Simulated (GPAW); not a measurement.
# Li2HN (R3m): the N K absorption edge, part 2 of 3

Aim: the near-edge shape at the N K edge of Li2HN (R3m), and what the core hole does to it.

GPAW 26.7.0; X-ray absorption from dipole matrix elements to empty bands, plane-wave PAW LDA.

So far. Step 2 (The field without a hole): The mesh shows a gap of 2.39 eV, so the hole is first treated in a charged cell, without the excited electron. Step 3 (Spectrum without a core hole, N atom 1): Main maxima below 24 eV (height): 2.1 eV (1.32), 4.6 eV (1.49), 7.3 eV (2.16) and 16.1 eV (1.33). A K edge sees empty p states on the absorber.

## 5. Spectrum with FCH, N atom 1

The holes are 7.2 Å apart. In GPAW the data set carries the hole's charge, so charge=0 means a charged cell and charge=-1 a neutral one. The excited electron is left out and a uniform background balances the charge. After the field has converged, empty bands are computed with the density fixed and the dipole matrix elements are summed.

Input file xas.py:

```python
import numpy as np
from ase import Atoms
from ase.parallel import parprint, paropen
from gpaw import GPAW, PW, FermiDirac, Mixer, MixerDif, setup_paths
from gpaw.test import gen
setup_paths.insert(0, '.')
gen('N', name='fch1s', xcname='LDA', corehole=(1, 0, 1), write_xml=True)
from gpaw.mpi import world
world.barrier()

atoms = Atoms('N8Li16H8',
    cell=[[-7.20620342, 0, 0],
     [3.60310171, -6.24075522, 0],
     [3.60310171, 2.08025174, 6.06468245]],
    scaled_positions=[[0.024974, 0.012487, 0.037461],
     [0.524974, 0.512487, 0.537461],
     [0.524974, 0.012487, 0.537461],
     [0.024974, 0.012487, 0.537461],
     [0.524974, 0.512487, 0.037461],
     [0.524974, 0.012487, 0.037461],
     [0.024974, 0.512487, 0.037461],
     [0.024974, 0.512487, 0.537461],
     [0.252754, 0.126377, 0.379131],
     [0.752754, 0.626377, 0.879131],
     [0.752754, 0.126377, 0.879131],
     [0.252754, 0.126377, 0.879131],
     [0.752754, 0.626377, 0.379131],
     [0.752754, 0.126377, 0.379131],
     [0.252754, 0.626377, 0.379131],
     [0.252754, 0.626377, 0.879131],
     [0.71779, 0.358895, 0.076685],
     [0.21779, 0.858895, 0.576685],
     [0.21779, 0.358895, 0.576685],
     [0.71779, 0.358895, 0.576685],
     [0.21779, 0.858895, 0.076685],
     [0.21779, 0.358895, 0.076685],
     [0.71779, 0.858895, 0.076685],
     [0.71779, 0.858895, 0.576685],
     [0.911483, 0.4557415, 0.3672245],
     [0.411483, 0.9557415, 0.8672245],
     [0.411483, 0.4557415, 0.8672245],
     [0.911483, 0.4557415, 0.8672245],
     [0.411483, 0.9557415, 0.3672245],
     [0.411483, 0.4557415, 0.3672245],
     [0.911483, 0.9557415, 0.3672245],
     [0.911483, 0.9557415, 0.8672245]],
    pbc=True)
atoms.calc = calc = GPAW(legacy_gpaw=True, mode=PW(500), xc='LDA', setups={0: 'fch1s'},
    kpts={'size': (3, 3, 3), 'gamma': True}, occupations=FermiDirac(0.02),
    charge=0, mixer=Mixer(0.1, 5, 50), maxiter=150,
    convergence={'density': 0.0001}, txt='scf.txt')
energy = atoms.get_potential_energy() + calc.get_reference_energy()
ef = calc.get_fermi_level()
out = dict(energy=energy, fermi=ef, forces=atoms.get_forces().tolist())
parprint(f'all-electron energy {energy:.4f} eV, Fermi level {ef:.4f} eV')
ev = np.array([[calc.get_eigenvalues(k, s) for k in range(len(calc.get_ibz_k_points()))] for s in range(calc.get_number_of_spins())])
out['homo'], out['lumo'], out['counts'] = ev[ev < ef].max(), ev[ev > ef].min(), sorted(set((ev < ef).sum((0, 2)).tolist()))
out['filled'] = (ev[:, 0] < ef).sum(1).tolist()

from ase.units import Ha
from gpaw.xas import dipole_matrix_elements
nb = int(calc.get_number_of_electrons() / 2) + 165
top, nb = nb, nb + 8 + nb // 12
nscf = calc.fixed_density(kpts={'size': (3, 3, 3), 'gamma': True}, nbands=nb,
    convergence={'bands': top, 'eigenstates': 1e-5}, maxiter=60, txt='nscf.txt')
cell = atoms.cell.array
ops = [cell.T @ U.T @ np.linalg.inv(cell.T) for U in nscf.wfs.kd.symmetry.op_scc]
filled = [32]  # bands filled in the ground state, by spin
E = np.arange(-6, 34, 0.1)
fwhm = np.interp(E, [4, 25], [0.9, 3.5])
Y, X, zero, highest = 0, 0, 1e9, 1e9
for spin in range(nscf.get_number_of_spins()):
    wfs = nscf.wfs
    A = dipole_matrix_elements(wfs.setups[0])
    eps = np.zeros((wfs.kd.nibzkpts, nb))
    d = np.zeros((3, A.shape[1], wfs.kd.nibzkpts, nb), complex)
    for kpt in wfs.kpt_u:
        if kpt.s == spin and 0 in kpt.P_ani:
            eps[kpt.k] = kpt.eps_n * Ha
            d[:, :, kpt.k] = (kpt.weight * wfs.nspins / 2) ** 0.5 * np.inner(A, kpt.P_ani[0])
    world.sum(eps)
    world.sum(d)
    T = np.einsum('amkn,bmkn->abkn', d, d.conj()).real
    T = sum(np.einsum('ai,ijkn,bj->abkn', R, T, R) for R in ops) / len(ops)
    empty = np.ones_like(eps, bool) & (np.arange(nb) >= filled[spin])
    zero, highest = min(zero, eps[empty].min()), min(highest, eps[:, top - 1].min())
    lines = [(eps, T, empty)] if spin == 0 else lines + [(eps, T, empty)]
for eps, T, empty in lines:
    f = np.einsum('aakn->akn', T).reshape(3, -1)
    x = eps.ravel() - zero
    w = np.interp(x, E, fwhm) / 2.35482
    g = np.exp(-0.5 * ((E[:, None] - x) / w) ** 2) / (w * (2 * np.pi) ** 0.5)
    Y = Y + (f * empty.ravel()) @ g.T
    X = X + (f * ~empty.ravel()) @ g.T
out.update(E=E.round(2).tolist(), xas=Y.tolist(), xes=X.tolist(), zero=zero, valid=highest - zero, nk=len(eps), nb=nb)
for i in range(0, len(E), 10):
    parprint(f'{E[i]:7.2f}', *(f'{v:10.3e}' for v in Y[:, i]))
import json
with paropen('out.json', 'w') as f:
    json.dump(out, f)
```

On the command line:

```console
$ OMP_NUM_THREADS=1 mpirun -n 4 gpaw python xas.py
```

Numbers of over 12 decimals in the logs are rounded to 6 here.

Log:

```text
Input parameters:
  convergence: {density: 0.0001}
  kpts: {gamma: True,
         size: (3, 3, 3)}
  maxiter: 150
  mixer: {backend: pulay,
          beta: 0.1,
          method: separate,
          nmaxold: 5,
          weight: 50}
  mode: {ecut: 500.0,
         name: pw}
  occupations: {fixmagmom: False,
                name: fermi-dirac,
                width: 0.02}
  setups: {0: fch1s}

Initialize ...

[... PAW data sets ...]

Reference energy: -14641.027698  # eV

Spin-paired calculation

[... convergence settings ...]
Symmetries present (total): 2
  [... symmetry matrices ...]

27 k-points: 3 x 3 x 3 Monkhorst-Pack grid
10 k-points in the irreducible part of the Brillouin zone
       k-points in crystal coordinates                weights
   0:     0.00000000    0.00000000    0.00000000          1/27
   1:     0.00000000    0.00000000    0.33333333          2/27
   2:     0.00000000    0.33333333   -0.33333333          2/27
   3:     0.00000000    0.33333333    0.00000000          2/27
   4:     0.00000000    0.33333333    0.33333333          2/27
   5:     0.33333333    0.00000000   -0.33333333          4/27
   6:     0.33333333    0.00000000    0.00000000          4/27
   7:     0.33333333    0.00000000    0.33333333          4/27
   8:     0.33333333    0.33333333    0.00000000          4/27
   9:     0.33333333    0.33333333    0.33333333          2/27

Wave functions: Plane wave expansion
  Cutoff energy: 500.000 eV
  Number of coefficients (min, max): 6918, 6945
  Pulay-stress correction: 0.000000 eV/Ang^3 (de/decut=0.000000)
  Using FFTW library
  Wavefunction extrapolation:
    Improved wavefunction reuse through dual PAW basis

Occupation numbers: Fermi-Dirac:
  width: 0.0200  # eV

Eigensolver
   Davidson(niter=2)

Densities:
  Coarse grid: 40*40*40 grid
  Fine grid: 80*80*80 grid
  Total Charge: 1.000000

Density mixing:
  Method: separate
  Backend: pulay
  Linear mixing parameter: 0.1
  old densities: 5
  Width of damping distribution: 1.1
  Damping of long wavelength oscillations: 50

[... Hamiltonian set-up ...]
Number of atoms: 32
Number of atomic orbitals: 104
Number of bands in calculation: 43
Number of valence electrons: 64
Bands to converge: occupied

... initialized

Initializing position-dependent things.

Density initialized from atomic densities
Creating initial wave functions:
  43 bands from LCAO basis set

               Li       Li
              H   Li   H   Li
               N        N
              Li H     Li H
          Li      NLi      N
         H       Li       Li
          N  Li    N  Li
         Li H     Li H
             N        N
            Li       Li

Atomic positions and initial magnetic moments

Positions:
   0 N      0.000000    0.000000    0.227189    ( 0.0000,  0.0000,  0.0000)
   1 N     -0.000000   -2.080252    3.259530    ( 0.0000,  0.0000,  0.0000)
   2 N     -1.801551    1.040126    3.259530    ( 0.0000,  0.0000,  0.0000)
   3 N      1.801551    1.040126    3.259530    ( 0.0000,  0.0000,  0.0000)
   4 N     -1.801551   -3.120378    0.227189    ( 0.0000,  0.0000,  0.0000)
   5 N     -3.603102    0.000000    0.227189    ( 0.0000,  0.0000,  0.0000)
   6 N      1.801551   -3.120378    0.227189    ( 0.0000,  0.0000,  0.0000)
[...]
29 H      0.000000   -2.080252    2.227100    ( 0.0000,  0.0000,  0.0000)
  30 H     -1.801551   -5.200629    2.227100    ( 0.0000,  0.0000,  0.0000)
  31 H      0.000000   -4.160503    5.259441    ( 0.0000,  0.0000,  0.0000)

Unit cell:
           periodic     x           y           z      points  spacing
  1. axis:    yes   -7.206203    0.000000    0.000000    40     0.1287
  2. axis:    yes    3.603102   -6.240755    0.000000    40     0.1476
  3. axis:    yes    3.603102    2.080252    6.064682    40     0.1516

  Lengths:   7.206203   7.206203   7.354601
  Angles:   90.000000 119.334746 120.000000

Effective grid spacing dv^(1/3) = 0.1621

iter:   1  -175.445376
iter:   2  -169.694169   -0.97  -0.64
iter:   3  -163.402596   -0.60  -0.74
iter:   4  -162.804168   -2.33  -1.01
iter:   5  -162.522966   -2.09  -1.19
iter:   6  -162.518188   -1.84  -1.88
iter:   7  -162.436705   -2.73  -1.79
iter:   8  -162.431787   -3.91  -2.10
iter:   9  -162.427229c  -3.50  -2.19
iter:  10  -162.426096c  -4.13  -2.69
iter:  11  -162.426766c  -4.17  -2.95
iter:  12  -162.425983c  -4.57  -2.78
iter:  13  -162.425970c  -5.51  -3.40
iter:  14  -162.425966c  -6.57  -3.70
iter:  15  -162.425965c  -7.24  -3.91
iter:  16  -162.425964c  -8.22c -3.98
iter:  17  -162.425964c  -8.48c -4.04c

Converged after 17 iterations.

Dipole moment: (4.134857, 2.542918, -30.658171) |e|*Ang

Energy contributions relative to reference atoms: (reference = -14641.027698)

Kinetic:       +106.065665
Potential:     -108.911679
External:        +0.000000
XC:            -158.911697
Entropy (-ST):   -0.000000
Local:           -0.668253
SIC:             +0.000000
--------------------------
Free energy:   -162.425964
Extrapolated:  -162.425964

Showing only first 2 kpts
 Kpt  Band  Eigenvalues  Occupancy
  0    30      1.71668    2.00000
  0    31      1.71670    2.00000
  0    32      3.17851    0.00000
  0    33      4.22275    0.00000

  1    30      1.61689    2.00000
  1    31      1.61691    2.00000
  1    32      3.82206    0.00000
[...]
Fermi level: 2.26668

Gap: 1.462 eV
Transition (v -> c):
  (s=0, k=0, n=31, [0.00, 0.00, 0.00]) -> (s=0, k=0, n=32, [0.00, 0.00, 0.00])
No difference between direct/indirect transitions

Forces in eV/Ang:
  0 N     0.00000    0.00001   -2.39657
  1 N     0.00000    0.11631    0.51522
  2 N     0.10072   -0.05814    0.51521
  3 N    -0.10072   -0.05814    0.51521
  4 N    -0.02296    0.01327    0.18832
  5 N     0.00000   -0.02650    0.18832
  6 N     0.02296    0.01327    0.18832
[...]
29 H     0.00000   -0.30175   -0.13645
 30 H     0.26132    0.15087   -0.13645
 31 H     0.00000    0.00002    2.28412
Scalar-relativistic atomic LDA calculation for N (Nitrogen, Z=7)
Core hole in 1s state (1s occupation: 1.0)
300 radial gridpoints.
|------------------------------------------------|
|------------------------------------------------|
[... the atom generator's iteration count ...]

Energy contributions:
-------------------------
Kinetic:      +38.530757
XC:            -4.452581
Potential:    -72.816894
-------------------------
Total:        -38.738717

state      eigenvalue         ekin         rmax
-----------------------------------------------
1s^1.0 :   -16.643762    23.347388        0.145
2s^2.0 :    -1.332146     3.154276        0.915
2p^3.0 :    -0.925852     2.958273        0.782
-----------------------------------------------
(units: Bohr and Hartree)

Generating PAW setup
Kinetic energy of the core from tauc = 23.362075
Cutoffs:
rc(s)=1.140
rc(p)=1.000
rc(d)=1.090
rc(vbar)=1.120
rc(comp)=1.090
rc(nct)=1.140

Kinetic energy of the core states: 23.347388
Charge: 1.0
Core electrons: 1.0
Valence electrons: 5.0
Pseudo-core charge: 0.003881
Shape function alpha=8.417
Pseudo-electron charge 4.904142
state    eigenvalue         norm
--------------------------------
2s(2) :    -1.332146     1.098259
*s    :    -0.332146
2p(3) :    -0.925852     0.901248
*p    :     0.074148
*d    :     0.000000
--------------------------------

Diagonalizing with gridspacing h=0.050

state   all-electron     PAW
-------------------------------
2s:      -1.332146    -1.333594
2p:      -0.925852    -0.929974
*d:                   -0.063788
*f:                   -0.013854
-------------------------------
all-electron energy -14803.4537 eV, Fermi level 2.2667 eV
[...]
31.00  7.225e-05  7.225e-05  5.701e-05
  32.00  7.861e-05  7.861e-05  6.006e-05
  33.00  8.008e-05  8.008e-05  7.017e-05
```

Wall time 2.3 min (4 MPI ranks of Arm Neoverse V2, shared host); peak memory 0.44 GiB; 9.2 min of CPU time.

The N K spectrum, N atom 1, full core hole (charged cell) (energy from the lowest empty level; intensity scaled to a mean of 1 over the first 20 eV; polarised curves are means over the symmetry-equivalent atoms):

| E (eV) | isotropic | ε ⊥ c | ε ∥ c |
| --- | --- | --- | --- |
| -2.0 | 0.00 | 0.00 | 0.00 |
| -1.5 | 0.00 | 0.00 | 0.00 |
| -1.0 | 0.00 | 0.00 | 0.00 |
| -0.5 | 0.04 | 0.00 | 0.11 |
| 0.0 | 0.42 | 0.02 | 1.23 |
| 0.5 | 1.60 | 0.05 | 4.69 |
| 1.0 | 1.61 | 0.08 | 4.68 |
| 1.5 | 0.75 | 0.24 | 1.78 |
| 2.0 | 1.03 | 0.71 | 1.67 |
| 2.5 | 1.38 | 1.13 | 1.87 |
| 3.0 | 1.12 | 0.88 | 1.59 |
| 3.5 | 0.73 | 0.69 | 0.81 |
| 4.0 | 1.31 | 1.49 | 0.96 |
| 4.5 | 2.16 | 2.37 | 1.73 |
| 5.0 | 1.82 | 1.94 | 1.58 |
| 5.5 | 1.24 | 1.31 | 1.09 |
| 6.0 | 1.28 | 1.52 | 0.80 |
| 6.5 | 1.65 | 2.13 | 0.70 |
| 7.0 | 1.64 | 2.10 | 0.73 |
| 7.5 | 1.36 | 1.63 | 0.81 |
| 8.0 | 1.11 | 1.26 | 0.81 |
| 8.5 | 0.85 | 0.94 | 0.69 |
| 9.0 | 0.64 | 0.69 | 0.55 |
| 9.5 | 0.51 | 0.53 | 0.48 |
| 10.0 | 0.41 | 0.38 | 0.47 |
| 10.5 | 0.34 | 0.27 | 0.47 |
| 11.0 | 0.34 | 0.25 | 0.50 |
| 11.5 | 0.43 | 0.34 | 0.60 |
| 12.0 | 0.57 | 0.47 | 0.77 |
| 12.5 | 0.71 | 0.57 | 0.98 |
| 13.0 | 0.84 | 0.63 | 1.24 |
| 13.5 | 0.97 | 0.69 | 1.54 |
| 14.0 | 1.11 | 0.76 | 1.81 |
| 14.5 | 1.20 | 0.81 | 1.99 |
| 15.0 | 1.22 | 0.82 | 2.02 |
| 15.5 | 1.17 | 0.81 | 1.90 |
| 16.0 | 1.08 | 0.79 | 1.65 |
| 16.5 | 0.98 | 0.80 | 1.34 |
| 17.0 | 0.89 | 0.81 | 1.03 |
| 17.5 | 0.80 | 0.82 | 0.77 |
| 18.0 | 0.72 | 0.78 | 0.59 |
| 18.5 | 0.64 | 0.71 | 0.50 |
| 19.0 | 0.58 | 0.63 | 0.50 |
| 19.5 | 0.55 | 0.56 | 0.54 |
| 20.0 | 0.54 | 0.52 | 0.59 |
| 20.5 | 0.54 | 0.50 | 0.62 |
| 21.0 | 0.53 | 0.49 | 0.61 |
| 21.5 | 0.51 | 0.48 | 0.58 |
| 22.0 | 0.50 | 0.47 | 0.55 |
| 22.5 | 0.48 | 0.47 | 0.51 |
| 23.0 | 0.47 | 0.46 | 0.49 |
| 23.5 | 0.46 | 0.46 | 0.47 |
| 24.0 | 0.46 | 0.47 | 0.45 |
| 24.5 | 0.46 | 0.48 | 0.43 |
| 25.0 | 0.46 | 0.48 | 0.42 |
| 25.5 | 0.46 | 0.49 | 0.40 |
| 26.0 | 0.46 | 0.49 | 0.38 |
| 26.5 | 0.45 | 0.49 | 0.37 |
| 27.0 | 0.45 | 0.49 | 0.36 |
| 27.5 | 0.44 | 0.48 | 0.36 |
| 28.0 | 0.44 | 0.48 | 0.37 |
| 28.5 | 0.44 | 0.47 | 0.38 |
| 29.0 | 0.45 | 0.47 | 0.40 |
| 29.5 | 0.45 | 0.47 | 0.41 |
| 30.0 | 0.46 | 0.48 | 0.41 |
| 30.5 | 0.47 | 0.50 | 0.41 |
| 31.0 | 0.49 | 0.53 | 0.41 |
| 31.5 | 0.51 | 0.55 | 0.42 |
| 32.0 | 0.53 | 0.57 | 0.44 |

Main maxima below 24 eV (height): 0.7 eV (1.88), 2.5 eV (1.38), 4.6 eV (2.19), 6.7 eV (1.71) and 14.9 eV (1.22). 

The hole costs E(hole) − E(ground) = 398.29 eV, and the lowest empty level of the hole cell on the spectrum's mesh lies at 3.18 eV, which puts the zero at 401.47 eV. One term is added: -7.76 eV, since the hole is spin-paired here and a spin-polarised one costs that much less in the free atom (computed apart). The photon energy is then 393.71 eV. The functional and the charged cell's background leave an error in such absolute values: in the free atom LDA prices this hole 3.5 eV below PBE (computed apart), and PBE is itself good to a few eV.

## 6. Spectrum with HCH, N atom 1

The holes are 7.2 Å apart. The data set carries half a charge, which charge=0 leaves uncompensated but for the background. Half a hole is Slater's transition state, a compromise that weakens the attraction. After the field has converged, empty bands are computed with the density fixed and the dipole matrix elements are summed.

Changed against the first core-hole run: core hole from full to half.

Changes to xas.py since step 5:

```diff
@@ -6,3 +6,3 @@
 setup_paths.insert(0, '.')
-gen('N', name='fch1s', xcname='LDA', corehole=(1, 0, 1), write_xml=True)
+gen('N', name='hch1s', xcname='LDA', corehole=(1, 0, 0.5), write_xml=True)
 from gpaw.mpi import world
@@ -47,3 +47,3 @@
     pbc=True)
-atoms.calc = calc = GPAW(legacy_gpaw=True, mode=PW(500), xc='LDA', setups={0: 'fch1s'},
+atoms.calc = calc = GPAW(legacy_gpaw=True, mode=PW(500), xc='LDA', setups={0: 'hch1s'},
     kpts={'size': (3, 3, 3), 'gamma': True}, occupations=FermiDirac(0.02),
```

Log:

```text
Input parameters:
  convergence: {density: 0.0001}
  kpts: {gamma: True,
         size: (3, 3, 3)}
  maxiter: 150
  mixer: {backend: pulay,
          beta: 0.1,
          method: separate,
          nmaxold: 5,
          weight: 50}
  mode: {ecut: 500.0,
         name: pw}
  occupations: {fixmagmom: False,
                name: fermi-dirac,
                width: 0.02}
  setups: {0: hch1s}

Initialize ...

[...]
*p    :     0.438380
*d    :     0.000000
--------------------------------

Diagonalizing with gridspacing h=0.050

state   all-electron     PAW
-------------------------------
2s:      -0.978484    -0.979720
2p:      -0.561620    -0.564693
*d:                   -0.000602
*f:                    0.033188
-------------------------------
all-electron energy -15009.5623 eV, Fermi level 2.0328 eV
[...]
32.00  8.518e-05  8.518e-05  6.457e-05
  33.00  8.485e-05  8.487e-05  7.612e-05
[key lines of the parts left out:]
Converged after 15 iterations.
Dipole moment: (4.081834, 2.434545, -30.303162) |e|*Ang
Free energy:   -151.221904
Fermi level: 2.03279
```

Run time: 2.2 min. Hardware: 4 MPI ranks; peak memory 0.44 GiB.

| E (eV) | first run | this run |
| --- | --- | --- |
| -2.0 | 0.00 | 0.00 |
| -1.0 | 0.00 | 0.00 |
| 0.0 | 0.42 | 0.09 |
| 1.0 | 1.61 | 1.19 |
| 2.0 | 1.03 | 1.31 |
| 3.0 | 1.12 | 0.53 |
| 4.0 | 1.31 | 1.57 |
| 5.0 | 1.82 | 1.44 |
| 6.0 | 1.28 | 1.52 |
| 7.0 | 1.64 | 1.92 |
| 8.0 | 1.11 | 1.29 |
| 9.0 | 0.64 | 0.71 |
| 10.0 | 0.41 | 0.39 |
| 11.0 | 0.34 | 0.38 |
| 12.0 | 0.57 | 0.57 |
| 13.0 | 0.84 | 0.73 |
| 14.0 | 1.11 | 1.06 |
| 15.0 | 1.22 | 1.27 |
| 16.0 | 1.08 | 1.21 |
| 17.0 | 0.89 | 1.00 |
| 18.0 | 0.72 | 0.77 |
| 19.0 | 0.58 | 0.64 |
| 20.0 | 0.54 | 0.62 |
| 21.0 | 0.53 | 0.57 |
| 22.0 | 0.50 | 0.53 |
| 23.0 | 0.47 | 0.50 |
| 24.0 | 0.46 | 0.49 |
| 25.0 | 0.46 | 0.48 |
| 26.0 | 0.46 | 0.46 |
| 27.0 | 0.45 | 0.44 |
| 28.0 | 0.44 | 0.44 |
| 29.0 | 0.45 | 0.44 |
| 30.0 | 0.46 | 0.45 |
| 31.0 | 0.49 | 0.47 |
| 32.0 | 0.53 | 0.50 |

The scaled spectrum changes by 25 % r.m.s. Another feature, at 6.7 eV (1.98), becomes the highest below 16 eV; the one at 4.6 eV (2.19) is now at 4.4 eV (1.89).

(Part 2 of 3 ends here.)

[Banner, clock and machine lines of the logs are left out without a mark of their own.]

[Logs are printed without paths, hosts, clocks, repeated set-up lines and the standing remarks that a program may print on its own settings, such as how far it seeks lower states.]

[Hosts, paths, dates, database ids (printed as entryN), source tags and the programs' standing remarks are cut or masked in the printed files.]

[Lists of maxima count a maximum above −3 eV only where it reaches 4 % of the highest in the window and stands out from its surroundings by 2 % of it (1.5 % where it reaches 55 %); shoulders and weaker maxima are passed over, and of the rest the first, up to two pre-edge ones and the few strongest are named.]
